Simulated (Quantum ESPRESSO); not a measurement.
Computed S K edges (Quantum ESPRESSO XSpectra, LDA, excited-electron core hole (neutral cell), supercells with 5.6 to 6.0 Å between holes, Lorentzian half width 0.4 eV up to 4 eV, rising linearly to 1.75 eV at 25 eV (folded afterwards from narrower runs)) of these absorbers are given in random order:
A. CuS (Fm-3m): 6 Cu at 2.44 Å (octahedral, site symmetry m-3m)
B. Cu2S (Fm-3m): 8 Cu at 2.40 Å (cubic, site symmetry m-3m)

Energy from 2456.8 eV of photon energy (total-energy differences, less 16.8 eV, the free-atom term for the hole's spin); mean of 1 over the first 20 eV. In the free atom LDA prices this hole about 9 eV below PBE, which is itself good to a few eV.

```csv
E (eV),spectrum 1,spectrum 2
-2.00,0.08,0.05
-1.25,0.12,0.06
-0.50,0.28,0.07
0.25,0.90,0.09
1.00,0.54,0.14
1.75,0.26,0.28
2.50,0.32,0.71
3.25,0.50,0.98
4.00,0.87,1.39
4.75,1.19,2.00
5.50,1.10,2.10
6.25,1.31,1.97
7.00,1.62,1.63
7.75,1.80,1.30
8.50,1.94,0.93
9.25,1.86,0.86
10.00,1.47,0.72
10.75,1.09,0.67
11.50,0.93,0.67
12.25,0.89,0.72
13.00,0.89,0.87
13.75,0.84,0.96
14.50,0.77,0.99
15.25,0.75,1.02
16.00,0.76,0.97
16.75,0.82,0.83
17.50,0.88,0.72
18.25,0.90,0.66
19.00,0.89,0.64
19.75,0.86,0.63
20.50,0.83,0.63
21.25,0.80,0.64
22.00,0.77,0.64
22.75,0.73,0.66
23.50,0.71,0.66
24.25,0.71,0.70
25.00,0.73,0.79
25.75,0.76,0.88
26.50,0.78,0.92
27.25,0.80,0.92
28.00,0.81,0.89
28.75,0.83,0.84
29.50,0.83,0.80
30.25,0.81,0.77
31.00,0.78,0.77
31.75,0.78,0.79
```

Which spectrum belongs to which crystal?

Spectrum 1 is A (rising edge 2456.8 eV, maxima 0.4 eV (0.96), 4.7 eV (1.20) and 8.7 eV (1.96) above its zero). Spectrum 2 is B (rising edge 2459.1 eV, maxima 3.1 eV (2.36) and 13.2 eV (1.02) above its zero). After the best relative shift (up to 4 eV allowed) the shapes differ by 29 % r.m.s. (of the curve's own r.m.s. level). Between 0 and 20 eV on the axis shown, they part most near 5.2 eV, where Cu2S (Fm-3m) is higher by 1.2. The rising edges span 2.3 eV, lowest for CuS (Fm-3m). The higher edge belongs to the site with more neighbours (8 against 6).

 Lifetime broadening is put in by hand, and intensities beyond about 20 eV depend on it. An odd electron count makes a spin-paired run metallic (right for a metal, not for a magnetic or distorted insulator) in CuS (Fm-3m). All cells keep the holes under 6.5 Å apart, so shapes are probably not fully converged. The structures are entries of the Materials Project (computed), used as given.

Measured cost of this study's runs, whether or not they are used above (LDA), on shared hosts:

| program | run | formula | atoms | k-mesh | cutoff | core hole | hardware | runs | wall time |
| --- | --- | --- | --- | --- | --- | --- | --- | --- | --- |
| Quantum ESPRESSO's pw.x | SCF | Cu2S | 3 | 8×8×8 | 46 Ry | – | 4 MPI ranks of Intel Xeon 6975P-C (Granite Rapids) | 1 | 4.1 s |
| Quantum ESPRESSO's pw.x | SCF | Cu2S | 12 | 5×5×5 | 46 Ry | – | 4 MPI ranks of Intel Xeon 6975P-C (Granite Rapids) | 1 | 19 s |
| Quantum ESPRESSO's ld1.x | pseudopotential | Cu2S | 12 | – | – | XCH | 1 thread of Intel Xeon 6975P-C (Granite Rapids) | 1 | 0.86 s |
| Quantum ESPRESSO's pw.x | SCF | Cu2S | 12 | 5×5×5 | 46 Ry | XCH | 4 MPI ranks of Intel Xeon 6975P-C (Granite Rapids) | 1 | 19 s |
| Quantum ESPRESSO's xspectra.x | absorption spectrum | Cu2S | 12 | 6×6×6 | 46 Ry | XCH | 4 MPI ranks of Intel Xeon 6975P-C (Granite Rapids) | 1 | 87 s |
| Quantum ESPRESSO's pw.x | SCF | Cu2S | 12 | 3×3×3 | 46 Ry | – | 4 MPI ranks of Intel Xeon 6975P-C (Granite Rapids) | 1 | 9.3 s |
| Quantum ESPRESSO's pw.x | SCF | CuS | 2 | 9×9×9 | 46 Ry | – | 4 MPI ranks of Arm Neoverse V2 | 1 | 2.7 s |
| Quantum ESPRESSO's pw.x | SCF | CuS | 12 | 5×5×5 | 46 Ry | – | 4 MPI ranks of Arm Neoverse V2 | 1 | 1.8 min |
| Quantum ESPRESSO's ld1.x | pseudopotential | CuS | 12 | – | – | XCH | 1 thread of Arm Neoverse V2 | 1 | 0.65 s |
| Quantum ESPRESSO's pw.x | SCF | CuS | 12 | 5×5×5 | 46 Ry | XCH | 4 MPI ranks of Arm Neoverse V2 | 2 | 1.7 min each |
| Quantum ESPRESSO's xspectra.x | absorption spectrum | CuS | 12 | 5×6×6 | 46 Ry | XCH | 4 MPI ranks of Arm Neoverse V2 | 1 | 3.7 min |

Each time is that of one step. Some steps read the files of earlier runs, which need not all be listed here.

[Logs are printed without paths, hosts, clocks, repeated set-up lines and the standing remarks that a program may print on its own settings, such as how far it seeks lower states.]

[Hosts, paths, dates, database ids (printed as entryN), source tags and the programs' standing remarks are cut or masked in the printed files.]

[This study's Quantum ESPRESSO runs used version 7.5.]
